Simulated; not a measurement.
# Monolayer CuS2: surface electronic structure, part 2 of 2

How far below the vacuum do the levels of monolayer CuS2 lie, and where along the normal do they sit?

DFT, PBEsol, plane-wave PAW, default files, scalar-relativistic.

So far, work function, upper face (eV): step 3 (relaxing the atoms) 4.91.

## 4. Layer-resolved bands, DOS and potential (continued)

Maxima picked by a test of local sharpness, so broad peaks and shoulders can be missing; peaks within 0.45 eV of a curve's cut are left out. Valence peaks, by row, the first 40 of 43 rows:

| photon energy (eV) | binding energy (eV) | height (% of the maximum within 13 eV) | main shell | its share (%) |
| --- | --- | --- | --- | --- |
| 21.2 | 6.95 | 34.42 | S 3p | 90.6 |
| 21.2 | 4.65 | 61.68 | S 3p | 72.93 |
| 21.2 | 3.2 | 99.74 | Cu 3d | 75.34 |
| 21.2 | 2.7 | 100 | Cu 3d | 73.03 |
| 21.2 | 1.9 | 29.45 | S 3p | 58.97 |
| 21.2 | 1.05 | 35.2 | S 3p | 85.26 |
| 21.2 | 0.1 | 33.93 | S 3p | 80.43 |
| 40.8 | 15.5 | 5.572 | S 3s | 85.99 |
| 40.8 | 11.8 | 8.782 | S 3s | 76.83 |
| 40.8 | 6.85 | 8.27 | Cu 3d | 53.98 |
| 40.8 | 4.7 | 27.01 | Cu 3d | 79.62 |
| 40.8 | 3.2 | 100 | Cu 3d | 96.94 |
| 40.8 | 2.75 | 97.64 | Cu 3d | 96.7 |
| 40.8 | 1.9 | 18.04 | Cu 3d | 86.07 |
| 40.8 | 1.05 | 10.27 | Cu 3d | 64.23 |
| 40.8 | 0.1 | 11.91 | Cu 3d | 71.12 |
| 900 | 15.5 | 14.47 | S 3s | 91.48 |
| 900 | 11.8 | 21.37 | S 3s | 87.23 |
| 900 | 6.9 | 11.73 | S 3p | 54.42 |
| 900 | 4.7 | 31.23 | Cu 3d | 66.92 |
| 900 | 3.2 | 100 | Cu 3d | 94.21 |
| 900 | 2.7 | 98.27 | Cu 3d | 93.18 |
| 900 | 1.9 | 20.15 | Cu 3d | 74.91 |
| 900 | 1.05 | 13.29 | Cu 3d | 48.22 |
| 900 | 0.1 | 14.77 | Cu 3d | 55.77 |
| 1487 | 15.5 | 26.94 | S 3s | 93.98 |
| 1487 | 11.75 | 39.02 | S 3s | 91.63 |
| 1487 | 6.9 | 14.38 | S 3p | 55.23 |
| 1487 | 4.7 | 34.05 | Cu 3d | 60.17 |
| 1487 | 3.2 | 100 | Cu 3d | 92.34 |
| 1487 | 2.7 | 99 | Cu 3d | 90.65 |
| 1487 | 1.9 | 22.05 | Cu 3d | 67.08 |
| 1487 | 1.05 | 15.28 | S 3p | 50.82 |
| 1487 | 0.1 | 16.77 | Cu 3d | 48.13 |
| 8048 | 15.5 | 70.31 | S 3s | 96.49 |
| 8048 | 11.75 | 100 | S 3s | 95.84 |
| 8048 | 6.9 | 13.2 | S 3p | 33.49 |
| 8048 | 4.7 | 16.93 | S 3p | 38.1 |
| 8048 | 3.2 | 27.77 | Cu 3d | 74.09 |
| 8048 | 2.7 | 32.79 | Cu 3d | 60.97 |

From the Fermi level. The planar mean, electrostatic potential by z:

| z (Å) | planar mean, electrostatic potential (eV) |
| --- | --- |
| 0 | 4.91 |
| 1 | 4.91 |
| 2 | 4.91 |
| 3 | 4.91 |
| 4 | 4.90 |
| 5 | 4.89 |
| 6 | 4.61 |
| 7 | -1.10 |
| 8 | -14.9 |
| 9 | -1.59 |
| 10 | 4.58 |
| 11 | 4.89 |
| 12 | 4.90 |
| 13 | 4.91 |
| 14 | 4.91 |
| 15 | 4.91 |

Shapes are the site's partial DOS without matrix elements, which overweights lines from ligand s bands. The intensity by emission energy less the core level's binding energy, zero at the Fermi level; read off at these points; values in % of the unpolarised maximum:

| emission energy less the core level's binding energy (eV) | S K-beta | S K-beta, E along x | S K-beta, E along y | S K-beta, E along z | S L2,3 | Cu L-alpha |
| --- | --- | --- | --- | --- | --- | --- |
| -18.00 | 0.822 | 0.881 | 0.953 | 0.629 | 1.99 | 0.152 |
| -17.50 | 1.10 | 1.18 | 1.30 | 0.830 | 3.20 | 0.175 |
| -17.00 | 1.68 | 1.79 | 2.00 | 1.25 | 6.33 | 0.212 |
| -16.50 | 3.04 | 3.21 | 3.66 | 2.25 | 18.5 | 0.289 |
| -16.00 | 5.62 | 6.01 | 6.89 | 3.96 | 52.8 | 0.418 |
| -15.50 | 7.49 | 8.29 | 9.37 | 4.81 | 77.6 | 0.531 |
| -15.00 | 5.88 | 6.68 | 7.41 | 3.55 | 45.3 | 0.508 |
| -14.50 | 3.39 | 3.88 | 4.23 | 2.04 | 14.0 | 0.397 |
| -14.00 | 2.36 | 2.74 | 2.93 | 1.41 | 6.44 | 0.365 |
| -13.50 | 2.29 | 2.75 | 2.88 | 1.24 | 5.38 | 0.405 |
| -13.00 | 3.01 | 3.80 | 3.90 | 1.33 | 7.84 | 0.529 |
| -12.50 | 5.37 | 7.14 | 7.21 | 1.75 | 24.7 | 0.867 |
| -12.00 | 9.32 | 12.6 | 12.8 | 2.54 | 84.8 | 1.38 |
| -11.50 | 8.72 | 11.3 | 12.3 | 2.54 | 75.6 | 1.28 |
| -11.00 | 5.07 | 6.26 | 6.97 | 1.97 | 18.2 | 0.860 |
| -10.50 | 3.59 | 4.30 | 4.62 | 1.85 | 5.62 | 0.733 |
| -10.00 | 3.47 | 4.09 | 4.30 | 2.00 | 2.87 | 0.764 |
| -9.50 | 4.00 | 4.71 | 4.95 | 2.33 | 1.82 | 0.873 |
| -9.00 | 5.21 | 6.21 | 6.56 | 2.83 | 1.30 | 1.06 |
| -8.50 | 7.72 | 9.42 | 10.1 | 3.64 | 1.03 | 1.36 |
| -8.00 | 14.0 | 17.6 | 19.2 | 5.10 | 0.946 | 1.93 |
| -7.50 | 32.5 | 42.2 | 47.0 | 8.34 | 1.55 | 3.31 |
| -7.00 | 60.4 | 79.3 | 87.8 | 14.0 | 4.27 | 5.90 |
| -6.82 | 64.3 | 84.5 | 92.4 | 16.0 | 5.01 | 6.76 |
| -6.72 | 64.5 | 84.7 | 91.6 | 17.1 | 5.16 | 7.15 |
| -6.50 | 61.5 | 80.6 | 84.5 | 19.5 | 4.91 | 7.79 |
| -6.00 | 56.9 | 72.5 | 68.7 | 29.4 | 4.50 | 9.58 |
| -5.50 | 69.3 | 81.1 | 73.5 | 53.2 | 6.23 | 15.0 |
| -5.00 | 92.1 | 91.1 | 83.0 | 102 | 5.65 | 24.2 |
| -4.62 | 99.8 | 84.8 | 78.7 | 136 | 5.00 | 29.2 |
| -4.50 | 98.2 | 80.9 | 75.8 | 138 | 4.75 | 30.4 |
| -4.00 | 84.3 | 69.5 | 68.3 | 115 | 4.48 | 43.7 |
| -3.50 | 75.5 | 65.1 | 66.5 | 94.9 | 4.65 | 80.4 |
| -3.00 | 69.9 | 60.0 | 60.2 | 89.3 | 3.20 | 99.6 |
| -2.50 | 61.3 | 47.6 | 46.7 | 89.6 | 2.52 | 72.5 |
| -2.00 | 52.2 | 32.1 | 32.2 | 92.2 | 5.51 | 33.8 |
| -1.50 | 58.0 | 28.4 | 27.0 | 118 | 3.77 | 17.9 |
| -1.23 | 61.4 | 28.1 | 25.2 | 130 | 2.90 | 14.0 |
| -1.00 | 59.1 | 27.8 | 23.7 | 125 | 2.90 | 12.0 |
| -0.50 | 45.6 | 30.9 | 23.2 | 79.2 | 2.90 | 9.27 |
| 0.00 | 34.3 | 26.9 | 19.1 | 49.1 | 2.59 | 6.96 |
| 0.50 | 13.7 | 10.3 | 7.73 | 19.7 | 0.286 | 3.36 |
| 1.00 | 6.32 | 4.70 | 3.82 | 9.46 | 0.138 | 1.98 |

Shapes are the site's partial DOS without matrix elements, which overweights lines from ligand s bands. Emission peaks, by row:

| line | energy (eV) | height (%) |
| --- | --- | --- |
| S K-beta | -15.45 | 7.517 |
| S K-beta | -11.8 | 9.965 |
| S K-beta | -6.75 | 64.61 |
| S K-beta | -4.65 | 100 |
| S K-beta | -1.2 | 61.48 |
| S K-beta, E along x | -15.45 | 8.345 |
| S K-beta, E along x | -11.8 | 13.35 |
| S K-beta, E along x | -6.75 | 84.89 |
| S K-beta, E along x | -5 | 91.21 |
| S K-beta, E along x | -0.3 | 32.32 |
| S K-beta, E along y | -15.45 | 9.419 |
| S K-beta, E along y | -11.8 | 13.82 |
| S K-beta, E along y | -6.8 | 92.56 |
| S K-beta, E along y | -4.95 | 83.27 |
| S K-beta, E along y | -0.35 | 23.54 |
| S K-beta, E along z | -4.5 | 138.1 |
| S K-beta, E along z | -2.7 | 91.07 |
| S K-beta, E along z | -1.2 | 130.8 |
| S L2,3 | -15.5 | 77.99 |
| S L2,3 | -11.8 | 100 |
| S L2,3 | -6.7 | 5.182 |
| S L2,3 | -5.4 | 6.29 |
| S L2,3 | -1.85 | 6.024 |
| Cu L-alpha | -3.05 | 100 |

The spectra weight each projected shell by its atomic cross section (Dirac–Hartree–Slater) and angular factor, for unpolarised light with the analyser at 60° from the beam. Broadening, on top of any smearing of the DOS itself: a Gaussian of 0.1 eV and a Lorentzian of 0.05 eV plus 0.03 times the binding energy (full widths), Fermi edge at 300 K. Each atom is damped by exp[−depth/(λ cos θ)], θ = 0° from the normal, λ from the universal curve. Curves are cut 10 eV under the photon energy, above any shell that the free atom's threshold puts out of reach, or at the lower edge of the window: 10.8 eV at 21.2 eV, 18.1 eV at 40.8 eV, 18.1 eV at 900 eV, 18.1 eV at 1486.7 eV and 18.1 eV at 8047.8 eV. A star in tables and legends marks shells that hold the states left over by the projection (1.1 % of the filled ones), a stand-in for orbitals that the files don't project on. Dipole terms alone, which is rough above 3 keV; no background, satellites or final-state effects.

How the area divides among the shells (%):

| shell | 21.2 eV | 40.8 eV | 900 eV | 1486.7 eV | 8047.8 eV |
| --- | --- | --- | --- | --- | --- |
| S 3s | 0.0 | 7.2 | 16.7 | 26.9 | 72.0 |
| S 3p | 57.4 | 10.4 | 15.6 | 16.4 | 9.1 |
| Cu 4s | 0.1 | 0.2 | 0.8 | 1.4 | 6.5 |
| Cu 3d | 42.5 | 82.2 | 66.8 | 55.2 | 12.3 |

Cross sections used, in Mb an electron:

| shell | 21.2 eV | 40.8 eV | 900 eV | 1486.7 eV | 8047.8 eV |
| --- | --- | --- | --- | --- | --- |
| S 3s | - | 0.21 | 0.0028 | 9.8e-4 | 1.5e-5 |
| S 3p | 1.1 | 0.14 | 0.0011 | 2.5e-4 | 8.4e-7 |
| Cu 4s | 0.027 | 0.035 | 7.1e-4 | 2.8e-4 | 7.6e-6 |
| Cu 3d | 0.80 | 1.00 | 0.0044 | 8.0e-4 | 1.0e-6 |

Regions along c: top from 9.0 to 12.5 Å, middle from 7.4 to 8.6 Å.

States with weight above 0.08 nearest the zero at X of the zone, within the window kept, -7.2 to 2.0 eV (levels that the program groups as degenerate share a row):

| E (eV) | weight, total | weight, top | weight, middle |
| --- | --- | --- | --- |
| -5.19 | 2.00 | 0.20 | 1.27 |
| -4.65 | 2.00 | 0.17 | 1.35 |
| -3.78 | 2.00 | 0.18 | 1.28 |
| -3.40 | 2.00 | 0.08 | 1.67 |
| -3.21 | 2.00 | 0.05 | 1.73 |
| -2.73 | 2.00 | 0.12 | 1.46 |
| -2.65 | 2.00 | 0.11 | 1.54 |
| -1.25 | 2.00 | 0.28 | 1.16 |
| 0.22 | 2.00 | 0.17 | 1.37 |
| 1.90 | 2.00 | 0.28 | 1.03 |

States with weight above 0.08 nearest the zero at Γ of the zone, within the window kept, -7.2 to 2.0 eV (levels that the program groups as degenerate share a row):

| E (eV) | weight, total | weight, top | weight, middle |
| --- | --- | --- | --- |
| -3.36 | 1.00 | 0.18 | 0.42 |
| -3.33 | 1.00 | 0.01 | 0.95 |
| -3.09 | 1.00 | 0.02 | 0.87 |
| -3.09 | 1.00 | 0.02 | 0.89 |
| -2.78 | 1.00 | 0.05 | 0.79 |
| -2.56 | 1.00 | 0.06 | 0.73 |
| -1.96 | 1.00 | 0.08 | 0.74 |
| -0.99 | 1.00 | 0.19 | 0.45 |
| 0.07 | 1.00 | 0.12 | 0.66 |
| 1.78 | 1.00 | 0.09 | 0.63 |

States with weight above 0.08 nearest the zero at Y of the zone, within the window kept, -7.2 to 2.0 eV (levels that the program groups as degenerate share a row):

| E (eV) | weight, total | weight, top | weight, middle |
| --- | --- | --- | --- |
| -4.99 | 2.00 | 0.09 | 1.58 |
| -4.51 | 2.00 | 0.30 | 1.00 |
| -4.10 | 2.00 | 0.13 | 1.42 |
| -3.56 | 2.00 | 0.11 | 1.58 |
| -3.04 | 2.00 | 0.04 | 1.76 |
| -2.69 | 2.00 | 0.09 | 1.59 |
| -2.59 | 2.00 | 0.13 | 1.46 |
| -1.22 | 2.00 | 0.30 | 1.10 |
| -0.07 | 2.00 | 0.17 | 1.36 |
| 1.89 | 2.00 | 0.29 | 1.00 |

States with weight above 0.08 nearest the zero at S of the zone, within the window kept, -7.2 to 2.0 eV (levels that the program groups as degenerate share a row):

| E (eV) | weight, total | weight, top | weight, middle |
| --- | --- | --- | --- |
| -6.44 | 2.00 | 0.12 | 1.41 |
| -5.53 | 2.00 | 0.20 | 1.16 |
| -4.74 | 2.00 | 0.26 | 1.13 |
| -3.58 | 2.00 | 0.02 | 1.87 |
| -3.07 | 2.00 | 0.04 | 1.75 |
| -2.85 | 2.00 | 0.06 | 1.68 |
| -2.70 | 2.00 | 0.19 | 1.17 |
| -2.57 | 2.00 | 0.12 | 1.48 |
| -1.35 | 2.00 | 0.39 | 0.88 |
| -1.08 | 2.00 | 0.08 | 1.67 |

The largest force component on a free atom is 0.019 eV/Å, so the atoms are at rest for these settings too. At the Fermi level the DOS is 5.58 states/eV a cell, and on the broadened curves S 3p holds 69 % of the total there.

## 5. What came out

```yaml
work_function: 4.91 eV
```

**Reading.** The Fermi level of monolayer CuS2 lies 4.91 eV below the vacuum. At 21.2 eV the valence spectrum has its highest listed peaks within 10.4 eV at 1.1 eV (S 3p), 2.7 eV (Cu 3d), 3.2 eV (Cu 3d), 4.7 eV (S 3p) and 7.0 eV (S 3p). At 1486.7 eV the valence spectrum has its highest listed peaks within 13 eV at 2.7 eV (Cu 3d), 3.2 eV (Cu 3d), 4.7 eV (Cu 3d) and 11.8 eV (S 3s). The shell named is the one with most of the intensity, cross sections included, not always the one with most states there. In the main run, from 1486.7 eV towards hard X-rays the S 3s share grows by 45 points, as its cross section falls more slowly with photon energy than those of the shells it gains on. The run has no spin polarisation and ends without a clear gap; magnetic or distorted states weren't searched for. The structure comes from a computed Materials Project entry, not from a measurement. Small or evenly spaced maxima in the DOS and spectra can be ripples of the k-mesh.

Wall times in the study that this comes from, which may hold more runs than are used here (CuS2, cutoff 420 eV), all on 4 threads of Arm Neoverse V1, shared host:

| run | level | atoms | k-mesh | wall time |
| --- | --- | --- | --- | --- |
| SCF | PBEsol | 12 | 4×4×4 | 7.7 s |
| cell relaxation | PBEsol+D3(BJ) | 6 | 6×6×1 | 35 s |
| SCF, states at listed k-points, fields at the nuclei and DOS | PBEsol | 6 | 8×8×1 | 24 s |

[Logs are printed without paths, hosts, clocks, repeated set-up lines and the standing remarks that a program may print on its own settings, such as how far it seeks lower states.]

[Hosts, paths, dates, database ids (printed as entryN), source tags and the programs' standing remarks are cut or masked in the printed files.]

[Maps of the electrostatic potential energy from the program leave out the sawtooth potential of an applied field or a dipole correction, so their vacuum need not be flat; work functions include it.]
